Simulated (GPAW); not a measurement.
Computed results, one entry a study.

## Dielectric function and optical constants of CdS (Greenockite)

Symmetry: P6_3mc, No. 186, hexagonal system. The conventional cell has a = 4.150 Å, b = 4.150 Å, c = 6.737 Å, α = 90.00°, β = 90.00°, γ = 120.00°. Nearest to Cd lie 4 S at 2.53 to 2.54 Å. Nearest to S lie 4 Cd at 2.53 to 2.54 Å. Farther neighbours and most contacts between anions are not listed.

| Quantity | Value |
| --- | --- |
| method | DFT, PBE, plane-wave PAW (GPAW data sets), scalar-relativistic, RPA, optical limit |
| program | GPAW 26.7.0 |
| settings | response mesh 9×9×5, line width 0.15 eV, local field cutoff 50 eV, cutoff 500 eV, RPA kernel |
| cost | 1 run, 41 s in all on 1 thread of Arm Neoverse V1, shared host (the runs of this entry) |
| notes | The database entry behind the starting cell differs from later determinations by our own check (about 0.35 % long). In this version of GPAW the matrix elements of the optical limit are incomplete, which can lower ε − 1 by up to a tenth where first-row anions or d states rule, and shift it by more in d metals. Excitons and phonon-assisted transitions are missing; PBE gaps are as a rule too small, which pulls the onset down and ε∞ up. Distinct maxima of Im ε, read by a parabola through the highest points, lie at 4.14 eV (6.0), 5.11 eV (5.9), 5.64 eV (5.3) and 6.53 eV (5.4) for E ∥ x. |
| electronic dielectric constant ε∞, mean over x, y and z (by symmetry where fewer were run) (RPA) | 5.80 |
| main peak of Im epsilon, first axis | 4.14 eV |

At this level (PBE, RPA) CdS has a mean ε∞ = 5.80 and n = 2.49 at 1550 nm (E ∥ x), and Im ε peaks at 4.1 eV (E ∥ x). Local fields change the static value along x from 6.41 to 5.77 (-10 %).

[Hosts, paths, dates, database ids (printed as entryN), source tags and the programs' standing remarks are cut or masked in the printed files.]
